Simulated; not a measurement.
# MgO (Periclase, Fm-3m): modes against biaxial strain in the (111) plane

Wanted: the shifts of the zone-centre modes of MgO (Periclase, Fm-3m) with strain.

Method: DFT LDA, scalar-relativistic, plane waves, PAW; PAW set soft_1.

The database entry behind the starting cell differs from later determinations by our own check (about 0.1 % long), so it need not match the best structure at ambient conditions.

## (1) Starting point

It takes space group Fm-3m (No. 225, cubic). The conventional cell has a = 4.217 Å, b = 4.217 Å, c = 4.217 Å, α = 90.00°, β = 90.00°, γ = 90.00°. O has 6 Mg at 2.11 Å nearest. Nearest to Mg lie 6 O at 2.11 Å. Farther neighbours and most contacts between anions are not listed.

Structure file:

```cif
data_structure
_symmetry_space_group_name_H-M 'Fm-3m'
_symmetry_Int_Tables_number 225
_cell_length_a 4.2170
_cell_length_b 4.2170
_cell_length_c 4.2170
_cell_angle_alpha 90.000
_cell_angle_beta 90.000
_cell_angle_gamma 90.000
_cell_volume 74.99
loop_
_atom_site_label
_atom_site_type_symbol
_atom_site_symmetry_multiplicity
_atom_site_Wyckoff_symbol
_atom_site_fract_x
_atom_site_fract_y
_atom_site_fract_z
_atom_site_occupancy
O1 O 4 b 0.50000 0.00000 0.00000 1
Mg1 Mg 4 a 0.00000 0.00000 0.00000 1
```

## (2) Bringing the structure to rest

Harmonic phonons are second derivatives at a point where the forces vanish, and they are wanted at zero stress, so atoms and cell are relaxed first.

input.yaml

```yaml
crystal:
  lattice:
    - [0.0, 2.1085, 2.1085]
    - [2.1085, 0.0, 2.1085]
    - [2.1085, 2.1085, 0.0]
  atoms:
    - { symbol: O, position: [0.5, 0.5, 0.5] }
    - { symbol: Mg, position: [0.0, 0.0, 0.0] }
kpoints:
  mp_grid: { grid: [10, 10, 10] }
hamiltonian:
  xc: lda
  pseudopotentials: { kind: paw, paw: { folder: soft_1 }, xc_functional: pbe }
scf:
  occupations: { method: gaussian, width: 0.02 }
output:
  forces: true
  stress: true
  eigenvalues: true
  write_density: true
  write_potential: true
  elf: true
  volumetric_format: npy
relax:
  adjacent_minimum: "off"
  f_tol: 0.005
  max_steps: 80
  cell: { stress_tol: 0.05 }
```

The run is started by

```sh
$ dft run input.yaml --threads 4 --pin off --max-ram 10240MiB --backend cpu --events-out ev --progress --plain --runs-dir out
```

Numbers of over 12 decimals in the logs are rounded to 6 here.

Log:

```text
Engine: dft, aarch64-unknown-linux-gnu
Pseudopotentials: kind: paw
Pseudopotential: O, paw, valence charge 6, recommended cutoff 420 eV (normal), soft_1/O.paw
Pseudopotential: Mg, paw, valence charge 10, recommended cutoff 420 eV (normal), soft_1/Mg.paw
Functional definition: SPW92
  exchange = slater_x
  correlation = pw_c
Crystal: 2 atoms, lattice volume = 18.748 Å³
Basis set: ecut = 420 eV, 339 PW (Γ)
Bands: 12, of which v1, the nominal top of the filled ones, is band 8 counted from 1 (7 counted from 0)
Symmetry: 48 space group operations
Space group: Fm-3m (ITA 225), of the structure as read, at distance tolerance 2.7e-5 Å
k-points: 47 of 1000
Non-local potential: O, projectors of the file, l = 0: 2, l = 1: 2, l = 2: 1
Non-local potential: Mg, projectors of the file, l = 0: 3, l = 1: 2, l = 2: 1
PAW form: soft (Blöchl's): semilocal exchange-correlation on the pseudo side does not see the compensation charge
PAW frozen core: O, regenerated for the run's functional, and the local potential with it (the file was generated under x = pbe(κ = 0.804, μ = 0.219515), c = pbe(β = 0.066725))
PAW frozen core: Mg, regenerated for the run's functional, and the local potential with it (the file was generated under x = pbe(κ = 0.804, μ = 0.219515), c = pbe(β = 0.066725))
PAW one-centre angular grid: O, 110 points (default); XC on 64 Gauss nodes
PAW one-centre angular grid: Mg, 110 points (default); XC on 64 Gauss nodes
Initial density: superposition of atomic densities (chi_scale 0.1, normalization cell, long waves kept (reshape's long-wave potential 0.00 eV rms))
Initial wavefunctions: pseudopotential atomic-orbital guess
Functional: x = slater, c = lda
SCF iter   1: F=—  HF=-2460.095724 eV  |F-HF|=—  |Δ(HF+E_count)|=         —  Δρ=6.83e-2  dr2=4.50e-1  ethr=3.10e-3  ⟨swp⟩=6.0  Hψ=3452  notcnv=0
preconditioner: auto → none  [insulator: Δε(μ)=4.373 eV  Ē_g=18.047 eV  σ=0.020 eV  W_gap=1.00  n_scr=8 (ndim 8)  ℏωp=24.3 eV  f_vac=0.000  D(μ)=0.00/eV (n_scr^D=0)  ε∞_Penn≈2.8]
SCF iter   2: F=—  HF=-2460.027240 eV  |F-HF|=—  |Δ(HF+E_count)|=   6.85e-2  Δρ=2.59e-2  dr2=7.32e-2  ethr=2.81e-3  ⟨swp⟩=2.1  Hψ=1149  notcnv=0
SCF iter   3: F=—  HF=-2460.045714 eV  |F-HF|=—  |Δ(HF+E_count)|=   1.85e-2  Δρ=4.15e-3  dr2=2.09e-3  ethr=4.58e-4  ⟨swp⟩=2.6  Hψ=1007  notcnv=0
SCF iter   4: F=—  HF=-2460.047074 eV  |F-HF|=—  |Δ(HF+E_count)|=   1.36e-3  Δρ=2.75e-4  dr2=9.85e-6  ethr=1.31e-5  ⟨swp⟩=2.0  Hψ=1128  notcnv=0
SCF iter   5: F=—  HF=-2460.047073 eV  |F-HF|=—  |Δ(HF+E_count)|=   7.10e-7  Δρ=1.18e-4  dr2=1.15e-6  ethr=6.16e-8  ⟨swp⟩=2.0  Hψ=938  notcnv=0
SCF iter   6: F=-2460.047072 eV  HF=-2460.047072 eV  |F-HF|=1.91e-8  |Δ(HF+E_count)|=   7.16e-7  Δρ=1.20e-5  dr2=8.12e-9  ethr=6.25e-10  ⟨swp⟩=5.9  Hψ=3329  notcnv=0
SCF 1 converged in 6 iterations: F = -2460.047072 eV  dr2 = 8.12e-9
  greatest PAW one-centre occupation: 1.000 electrons in one spin orbital (limit 2), on the Mg atom at site 1 (counted from 0), in its partial waves of l = 1
relax step   1: F+E_penalty+E_count = -2460.04707235 eV  Δ(F+E_penalty+E_count) = +0.000e0 eV  max|allowed force component| = 1.133e-29 eV/Å  Δτ_max = 0.0000 Å  P = -6.397 GPa  Ω = 18.748 Å³  (6 SCF iters, dr2 threshold 1.00e-7 eV, accepted)
Crystal: 2 atoms, lattice volume = 18.430 Å³
Initial density: handed on by an earlier stage of this run
Initial wavefunctions: those handed on with the density
iter 1 solved again at ethr=3.14e-6 eV; its pass at ethr=3.10e-3 eV (dr2=5.02e-4 eV) is discarded
SCF iter   1: F=—  HF=-2460.058360 eV  |F-HF|=—  |Δ(HF+E_count)|=         —  Δρ=1.94e-3  dr2=4.92e-4  ethr=3.14e-6  ⟨swp⟩=2.1  Hψ=4044  notcnv=0
preconditioner: auto → none  [insulator: Δε(μ)=4.807 eV  Ē_g=18.397 eV  σ=0.020 eV  W_gap=1.00  n_scr=8 (ndim 8)  ℏωp=24.5 eV  f_vac=0.000  D(μ)=0.00/eV (n_scr^D=0)  ε∞_Penn≈2.8]
SCF iter   2: F=—  HF=-2460.058227 eV  |F-HF|=—  |Δ(HF+E_count)|=   1.33e-4  Δρ=6.11e-4  dr2=4.95e-5  ethr=3.07e-6  ⟨swp⟩=2.4  Hψ=734  notcnv=0
SCF iter   3: F=—  HF=-2460.058216 eV  |F-HF|=—  |Δ(HF+E_count)|=   1.16e-5  Δρ=1.02e-4  dr2=9.95e-7  ethr=3.09e-7  ⟨swp⟩=2.1  Hψ=685  notcnv=0
iter 4 did not close the SCF: its close was put off for the readings that it lacked (scf_convergence_deferred on its scf_iter line)
SCF iter   4: F=-2460.058215 eV  HF=-2460.058215 eV  |F-HF|=1.96e-8  |Δ(HF+E_count)|=   4.45e-8  Δρ=1.24e-5  dr2=1.76e-8  ethr=6.22e-9  ⟨swp⟩=2.1  Hψ=927  notcnv=0
iter 5 did not close the SCF: its close was put off for the readings that it lacked (scf_convergence_deferred on its scf_iter line)
SCF iter   5: F=-2460.058215 eV  HF=-2460.058215 eV  |F-HF|=2.23e-10  |Δ(HF+E_count)|=   9.03e-9  Δρ=1.94e-6  dr2=5.08e-10  ethr=1.10e-10  ⟨swp⟩=2.3  Hψ=935  notcnv=0
SCF iter   6: F=-2460.058215 eV  HF=-2460.058215 eV  |F-HF|=2.46e-11  |Δ(HF+E_count)|=  5.68e-11  Δρ=4.70e-7  dr2=1.28e-11  ethr=3.17e-12  ⟨swp⟩=4.3  Hψ=2786  notcnv=0
SCF 2 converged in 6 iterations: F = -2460.058215 eV  dr2 = 1.28e-11
relax step   2: F+E_penalty+E_count = -2460.05821546 eV  Δ(F+E_penalty+E_count) = -1.114e-2 eV  max|allowed force component| = 7.059e-30 eV/Å  Δτ_max = 0.0000 Å  P = -3.723 GPa  Ω = 18.430 Å³  energy of the carried Pulay correction = +1.066e-3 eV  (6 SCF iters, dr2 threshold 2.00e-7 eV, accepted)
Crystal: 2 atoms, lattice volume = 18.005 Å³
iter 1 solved again at ethr=5.83e-6 eV; its pass at ethr=3.10e-3 eV (dr2=9.32e-4 eV) is discarded
SCF iter   1: F=—  HF=-2460.064715 eV  |F-HF|=—  |Δ(HF+E_count)|=         —  Δρ=2.76e-3  dr2=9.83e-4  ethr=5.83e-6  ⟨swp⟩=1.0  Hψ=4141  notcnv=0
preconditioner: auto → none  [insulator: Δε(μ)=5.047 eV  Ē_g=18.672 eV  σ=0.020 eV  W_gap=1.00  n_scr=8 (ndim 8)  ℏωp=24.8 eV  f_vac=0.000  D(μ)=0.00/eV (n_scr^D=0)  ε∞_Penn≈2.8]
SCF iter   2: F=—  HF=-2460.064438 eV  |F-HF|=—  |Δ(HF+E_count)|=   2.77e-4  Δρ=8.50e-4  dr2=9.59e-5  ethr=5.83e-6  ⟨swp⟩=2.4  Hψ=819  notcnv=0
SCF iter   3: F=—  HF=-2460.064415 eV  |F-HF|=—  |Δ(HF+E_count)|=   2.32e-5  Δρ=1.49e-4  dr2=1.96e-6  ethr=6.00e-7  ⟨swp⟩=2.1  Hψ=699  notcnv=0
iter 4 did not close the SCF: its close was put off for the readings that it lacked (scf_convergence_deferred on its scf_iter line)
SCF iter   4: F=-2460.064415 eV  HF=-2460.064415 eV  |F-HF|=1.25e-8  |Δ(HF+E_count)|=   1.47e-7  Δρ=9.54e-6  dr2=1.23e-8  ethr=1.22e-8  ⟨swp⟩=1.4  Hψ=637  notcnv=0
iter 5 did not close the SCF: its close was put off for the readings that it lacked (scf_convergence_deferred on its scf_iter line)
SCF iter   5: F=-2460.064415 eV  HF=-2460.064415 eV  |F-HF|=6.41e-11  |Δ(HF+E_count)|=   2.66e-9  Δρ=2.50e-6  dr2=4.46e-10  ethr=7.69e-11  ⟨swp⟩=2.0  Hψ=931  notcnv=0
SCF iter   6: F=-2460.064415 eV  HF=-2460.064415 eV  |F-HF|=4.55e-13  |Δ(HF+E_count)|=  9.41e-11  Δρ=3.27e-7  dr2=7.50e-12  ethr=2.79e-12  ⟨swp⟩=4.9  Hψ=2574  notcnv=0
SCF 3 converged in 6 iterations: F = -2460.064415 eV  dr2 = 7.50e-12
relax step   3: F+E_penalty+E_count = -2460.06441515 eV  Δ(F+E_penalty+E_count) = -6.200e-3 eV  max|allowed force component| = 3.438e-29 eV/Å  Δτ_max = 0.0000 Å  P = +0.220 GPa  Ω = 18.005 Å³  energy of the carried Pulay correction = +2.521e-3 eV  (6 SCF iters, dr2 threshold 2.00e-7 eV, accepted)
[...]
relax step   4: F+E_penalty+E_count = -2460.06435029 eV  Δ(F+E_penalty+E_count) = +6.486e-5 eV  max|allowed force component| = 5.091e-30 eV/Å  Δτ_max = 0.0000 Å  P = -0.007 GPa  Ω = 18.028 Å³  energy of the carried Pulay correction = +2.440e-3 eV  (6 SCF iters, dr2 threshold 1.21e-7 eV, accepted)
[...]
relax step   5: F+E_penalty+E_count = -2460.06240339 eV  Δ(F+E_penalty+E_count) = +1.947e-3 eV  max|allowed force component| = 5.033e-30 eV/Å  Δτ_max = 0.0000 Å  P = -0.213 GPa  Ω = 18.028 Å³  stress off target by 2.13e-1 GPa  SCF on the basis re-selected at this cell (its energy is not comparable with the rows above)  (6 SCF iters)
[...]
relax step   6: F+E_penalty+E_count = -2460.06249132 eV  Δ(F+E_penalty+E_count) = -8.792e-5 eV  max|allowed force component| = 2.238e-29 eV/Å  Δτ_max = 0.0000 Å  P = -0.001 GPa  Ω = 18.006 Å³  energy of the carried Pulay correction = +7.328e-5 eV  (6 SCF iters, dr2 threshold 1.14e-7 eV, accepted)
iter 1 solved again at ethr=1.17e-7 eV; its pass at ethr=3.10e-3 eV (dr2=1.87e-5 eV) is discarded
SCF iter   1: F=—  HF=-2460.062277 eV  |F-HF|=—  |Δ(HF+E_count)|=         —  Δρ=3.00e-5  dr2=2.32e-8  ethr=1.17e-7  ⟨swp⟩=3.2  Hψ=5129  notcnv=0
preconditioner: auto → none  [insulator: Δε(μ)=5.029 eV  Ē_g=18.656 eV  σ=0.020 eV  W_gap=1.00  n_scr=8 (ndim 8)  ℏωp=24.8 eV  f_vac=0.000  D(μ)=0.00/eV (n_scr^D=0)  ε∞_Penn≈2.8]
SCF iter   2: F=—  HF=-2460.062277 eV  |F-HF|=—  |Δ(HF+E_count)|=   5.63e-7  Δρ=1.34e-5  dr2=3.89e-9  ethr=1.45e-10  ⟨swp⟩=2.1  Hψ=848  notcnv=0
SCF iter   3: F=—  HF=-2460.062277 eV  |F-HF|=—  |Δ(HF+E_count)|=   1.21e-9  Δρ=2.12e-6  dr2=9.38e-11  ethr=2.43e-11  ⟨swp⟩=1.1  Hψ=577  notcnv=0
iter 4 did not close the SCF: its close was put off for the readings that it lacked (scf_convergence_deferred on its scf_iter line)
SCF iter   4: F=-2460.062277 eV  HF=-2460.062277 eV  |F-HF|=0.00e0  |Δ(HF+E_count)|=  4.41e-11  Δρ=1.01e-7  dr2=7.25e-13  ethr=1.00e-12  ⟨swp⟩=1.7  Hψ=660  notcnv=0
iter 5 did not close the SCF: its close was put off for the readings that it lacked (scf_convergence_deferred on its scf_iter line)
SCF iter   5: F=-2460.062277 eV  HF=-2460.062277 eV  |F-HF|=0.00e0  |Δ(HF+E_count)|=  1.36e-12  Δρ=1.29e-8  dr2=1.41e-14  ethr=1.00e-12  ⟨swp⟩=1.0  Hψ=564  notcnv=0
iter 6 did not close the SCF: its close was put off for the readings that it lacked (scf_convergence_deferred on its scf_iter line)
SCF iter   6: F=-2460.062277 eV  HF=-2460.062277 eV  |F-HF|=4.55e-13  |Δ(HF+E_count)|=  4.55e-13  Δρ=1.30e-9  dr2=1.40e-16  ethr=1.00e-12  ⟨swp⟩=1.0  Hψ=564  notcnv=0
iter 7 did not close the SCF: its close was put off for the readings that it lacked (scf_convergence_deferred on its scf_iter line)
SCF iter   7: F=-2460.062277 eV  HF=-2460.062277 eV  |F-HF|=0.00e0  |Δ(HF+E_count)|=    0.00e0  Δρ=7.51e-10  dr2=4.35e-17  ethr=1.00e-12  ⟨swp⟩=1.0  Hψ=564  notcnv=0
SCF iter   8: F=-2460.062277 eV  HF=-2460.062277 eV  |F-HF|=4.55e-13  |Δ(HF+E_count)|=  4.55e-13  Δρ=4.32e-11  dr2=1.53e-19  ethr=1.00e-12  ⟨swp⟩=2.2  Hψ=1598  notcnv=0
SCF 7 converged in 8 iterations: F = -2460.062277 eV  dr2 = 1.53e-19
relax step   7: F+E_penalty+E_count = -2460.06227658 eV  Δ(F+E_penalty+E_count) = +2.147e-4 eV  max|allowed force component| = 5.358e-30 eV/Å  Δτ_max = 0.0000 Å  P = -0.007 GPa  Ω = 18.006 Å³  stress off target by 7.20e-3 GPa  SCF on the basis re-selected at this cell (its energy is not comparable with the rows above)  (8 SCF iters)
basis re-selected at this cell: Δ(F+E_penalty+E_count) = +2.147e-4 eV, ΔP = -0.006 GPa vs the last step (what re-selecting the basis moved, of the pressure what is left beyond the Pulay correction that the steps carried, after the strain that the cell walked since its last selection, with what the two solves' SCF thresholds leave and, on support functions, any second-order correction that the steps lacked; it is no m [...]
SCF converged after 8 iterations
Free energy (F): -2460.062277 eV
Harris-Foulkes:  -2460.062277 eV  (|F-HF|=4.55e-13)
Internal energy: -2460.062277 eV  (E = F + TS)
E sigma→0 (E₀):  -2460.062277 eV
Fermi energy:    10.659776 eV
--- Per-component energies (eV) ---
  E_band       = -289.090937
  E_kinetic    = 243.463096
  E_local      = -1668.322486  (includes V_loc(G=0)·N_el)
  E_nonlocal   = 249.449615
  E_hartree    = 551.046925
  E_xc         = -99.496515
  E_vxc        = -128.369697  (∫ρ·V_xc dr)
  E_paw        = -431.150851  (= ΣΔE_a)
  E_vpaw       = -87.406146  (= ΣTr[D̂ρ^β])
  E_aug_tail   = 0.000831  (compensation charges beyond the density's cutoff)
  E_ewald      = -1305.300292
  E_core_change = 0.247401  (= ΣΔE_core)
  E_smearing   = -0.000000  (= −TS)
  E_closure    = -0.000000  (closes the sum)
  Σ components = -2460.062277   (vs F -2460.062277, Δ=0.00e0)
--- Forces (eV/Å), atoms counted from 1 ---
  atom   1  O     -0.00000000    -0.00000000    -0.00000000
  atom   2  Mg     0.00000000     0.00000000     0.00000000
  max |Σ_I F_I| component: 1.03e-29 eV/Å
--- Stress (GPa, compression-positive) ---
       -0.007198      -0.000000      -0.000000
       -0.000000      -0.007198      -0.000000
       -0.000000      -0.000000      -0.007198
  P = ⅓ Tr σ = -0.0072 GPa (-0.072 kbar)
--- Band table (eV; the first three rows and the last of 47) ---
  k-point 0: bands = [... 4 lower, -9.0479, 8.1453, 8.1453, 8.1453, 13.1742, 23.8869, 23.8869, 23.8869]
  k-point 1: bands = [... 4 lower, -8.9265, 7.4816, 8.0728, 8.0728, 13.7921, 22.6480, 24.1372, 24.1372]
  k-point 2: bands = [... 4 lower, -8.5919, 6.1105, 7.8887, 7.8887, 14.9617, 21.1649, 24.6572, 24.6572]
  k-point 46: bands = [... 4 lower, -7.2504, 4.6484, 5.4873, 6.3182, 19.1502, 20.1435, 20.4370, 24.3011]
--- Relaxed structure (5 steps of the walk, 5 accepted, 2 SCFs on fresh bases) ---
  F+E_penalty+E_count = -2460.06227658 eV   max|allowed force component| = 5.358e-30 eV/Å   (the final SCF, on the basis selected at the relaxed cell)
  cell:  # Å, volume = 18.0062 Å³
    - [0, 2.080323, 2.080323]
    - [2.080323, 0, 2.080323]
    - [2.080323, 2.080323, 0]
  atoms:
    - { symbol: O, position: [0.5, 0.500000, 0.5] }
    - { symbol: Mg, position: [0, 0, 0] }
```

Wall time 1.8 s (4 threads of Arm Neoverse V2, shared host); peak memory 0.23 GiB.

Relaxation path:

```tsv
step	energy less that of the first step (eV)	largest force component (eV/Å)	pressure (GPa)	volume (Å³)
1	0.0000	0.0000	-6.40	18.75
2	-0.0111	0.0000	-3.72	18.43
3	-0.0173	0.0000	0.22	18.00
4	-0.0173	0.0000	-0.01	18.03
5*	-0.0153	0.0000	-0.21	18.03
6	-0.0154	0.0000	0.00	18.01
7*	-0.0152	0.0000	-0.01	18.01
```

Relaxation steps marked * repeat the geometry before them on a plane-wave basis chosen anew for their cell, so energy and pressure can jump there.

Forces are held to the 48 operations that the run works with; a distortion that breaks them can't arise in this run.

```tsv
conventional cell, symmetrised	before	after	change
a (Å)	4.217	4.161	-1.3 %
b (Å)	4.217	4.161	-1.3 %
c (Å)	4.217	4.161	-1.3 %
volume (Å³/atom)	9.37	9.00	-4.0 %
```

The relaxed structure:

```cif
data_structure
_symmetry_space_group_name_H-M 'P 1'
_symmetry_Int_Tables_number 1
_cell_length_a 2.9420
_cell_length_b 2.9420
_cell_length_c 2.9420
_cell_angle_alpha 60.000
_cell_angle_beta 60.000
_cell_angle_gamma 60.000
_cell_volume 18.01
loop_
_atom_site_label
_atom_site_type_symbol
_atom_site_fract_x
_atom_site_fract_y
_atom_site_fract_z
_atom_site_occupancy
O1 O 0.50000 0.50000 0.50000 1
Mg2 Mg 0.00000 0.00000 0.00000 1
```

This step gave:

- pressure: -0.007198 GPa
- gap on the k-mesh: 5.029 eV
- volume per atom: 9.003 Å³

Valence density in the ac plane of the conventional cell at fractional y = 0.000, with atoms of O and Mg within 0.2 Å of it. It is the smooth field of the valence electrons, not physical close to the nuclei.

Ten steps, logarithmic in the rise over the least value, from '_' (0 e/Å³) to '@' (26 e/Å³), each cell a mean:
```
@@##--..::==**##++--....++%%
**==____..--==++==::..__::++
..________..::::::..______..
....________....________....
==--..______----::____..::--
**++--..__==##%%**::__::==++
##**==....**@@@@%%--..::++##
##++--....++%%@@##--..::==**
++==::..__::++**==____..--==
::::..______....________..::
..________........________..
--::____..::--==--..______--
%%**::__::==++**++--..__==##
@@%%--..::++####**==....**@@
```
Columns run along a (4.2 Å), rows up along c (4.2 Å), edges of the conventional cell, whose origin can differ from the input's. Atoms in or near the plane, at fractional coordinates: O at (0.50, 0.00), O at (0.00, 0.50), Mg at (0.00, 0.00), Mg at (0.50, 0.50).

Electrostatic potential energy in the ac plane of the conventional cell at fractional y = 0.000, with atoms of O and Mg within 0.2 Å of it. With pseudopotentials it is smooth inside the atoms' cores, unlike the true potential.

Values in eV, 14 rows by 14 columns, each cell a mean:
```
-75 -55 -15   5   7 -13 -29 -34 -24  -2   8  -1 -33 -69
-40 -23  -1   8  10   3 -13 -18  -6   8  10   5 -10 -33
 -3   2   7  10  11  10   7   6   9  11  11   9   5  -1
  8   9  10  11  10   8   5   5   7   9  11  11  10   8
 -5   3  10  10   7  -1 -15 -20  -9   3   9  11   8  -2
-27 -18   3   9   2 -23 -55 -64 -42  -9   7   9  -6 -24
-41 -27  -5   8  -3 -40 -75 -76 -64 -20   5   6 -18 -34
-34 -24  -2   8  -1 -33 -69 -75 -55 -15   5   7 -13 -29
-18  -6   8  10   5 -10 -33 -40 -23  -1   8  10   3 -13
  6   9  11  11   9   5  -1  -3   2   7  10  11  10   7
  5   7   9  11  11  10   8   8   9  10  11  10   8   5
-20  -9   3   9  11   8  -2  -5   3  10  10   7  -1 -15
-64 -42  -9   7   9  -6 -24 -27 -18   3   9   2 -23 -55
-76 -64 -20   5   6 -18 -34 -41 -27  -5   8  -3 -40 -75
```
Columns run along a (4.2 Å; values clipped at the 3rd and 97th percentile), rows up along c (4.2 Å), edges of the conventional cell, whose origin can differ from the input's. Atoms in or near the plane, at fractional coordinates: O at (0.50, 0.00), O at (0.00, 0.50), Mg at (0.00, 0.00), Mg at (0.50, 0.50).

ELF in the ac plane of the conventional cell at fractional y = 0.000, with atoms of O and Mg within 0.2 Å of it. It is the smooth field of the valence electrons, not physical close to the nuclei.

Ten even steps from '0' (0.06) to '9' (0.80), each cell a mean:
```
23128976995022
21016999984002
10003688751000
65310122210145
99730011001589
89950132202799
48961221212896
69950222312897
99840022101699
87510001000368
22101456531012
10015899973001
22027998995013
12128964896122
```
Columns run along a (4.2 Å), rows up along c (4.2 Å), edges of the conventional cell, whose origin can differ from the input's. Atoms in or near the plane, at fractional coordinates: O at (0.50, 0.00), O at (0.00, 0.50), Mg at (0.00, 0.00), Mg at (0.50, 0.50).

In this step the volume went from 9.37 to 9.00 Å³/atom.

## (3) Tight relaxation

Phonons need small forces and stress, so the relaxation is finished with tight tolerances on 12×12×12 k points.

input.yaml

```yaml
crystal:
  lattice:
    - [0.0, 2.0803230023, 2.0803230023]
    - [2.0803230023, 0.0, 2.0803230023]
    - [2.0803230023, 2.0803230023, 0.0]
  atoms:
    - { symbol: O, position: [0.5, 0.5, 0.5] }
    - { symbol: Mg, position: [0.0, 0.0, 0.0] }
kpoints:
  mp_grid: { grid: [12, 12, 12] }
hamiltonian:
  xc: lda
  pseudopotentials: { kind: paw, paw: { folder: soft_1 }, xc_functional: pbe }
scf:
  occupations: { method: fixed }
output:
  forces: true
  stress: true
  eigenvalues: true
relax:
  adjacent_minimum: "off"
  f_tol: 0.001
  max_steps: 60
  cell: { stress_tol: 0.01 }
```

Log:

```text
[...]
Crystal: 2 atoms, lattice volume = 18.006 Å³
Basis set: ecut = 420 eV, 339 PW (Γ)
Bands: 12, of which v1, the nominal top of the filled ones, is band 8 counted from 1 (7 counted from 0)
Symmetry: 48 space group operations
[...]
k-points: 72 of 1728
[...]
k-point 71: bands = [... 4 lower, -7.2430, 5.0450, 5.0450, 6.2762, 19.8489, 19.8489, 20.4674, 23.8944]
--- Relaxed structure (1 steps of the walk, 1 accepted, 1 SCFs on fresh bases) ---
[...]
cell:  # Å, volume = 18.0062 Å³
    - [0.0, 2.0803230023, 2.0803230023]
    - [2.0803230023, 0.0, 2.0803230023]
    - [2.0803230023, 2.0803230023, 0.0]
  atoms:
    - { symbol: O, position: [0.5, 0.5, 0.5] }
    - { symbol: Mg, position: [0.0, 0.0, 0.0] }
[key lines of the parts left out:]
SCF converged after 5 iterations
Free energy (F): -2460.062319 eV
Fermi energy:    8.145263 eV
P = ⅓ Tr σ = -0.0095 GPa (-0.095 kbar)
```

The job ended after 0.64 s (4 threads; peak memory 0.23 GiB; 2 s of CPU time).

Little changed from the start: no atom moved by 0.005 Å and no cell edge by 0.1 %.

Numbers from this step:

* pressure: -0.009545 GPa

The forces vanish by symmetry and the pressure is -0.010 GPa, within the tolerances set. The cell now holds 9.00 Å³/atom.

(Continued in part 2 of 3.)

[Logs are printed without paths, hosts, clocks, repeated set-up lines and the standing remarks that a program may print on its own settings, such as how far it seeks lower states.]

[Hosts, paths, dates, database ids (printed as entryN), source tags and the programs' standing remarks are cut or masked in the printed files.]
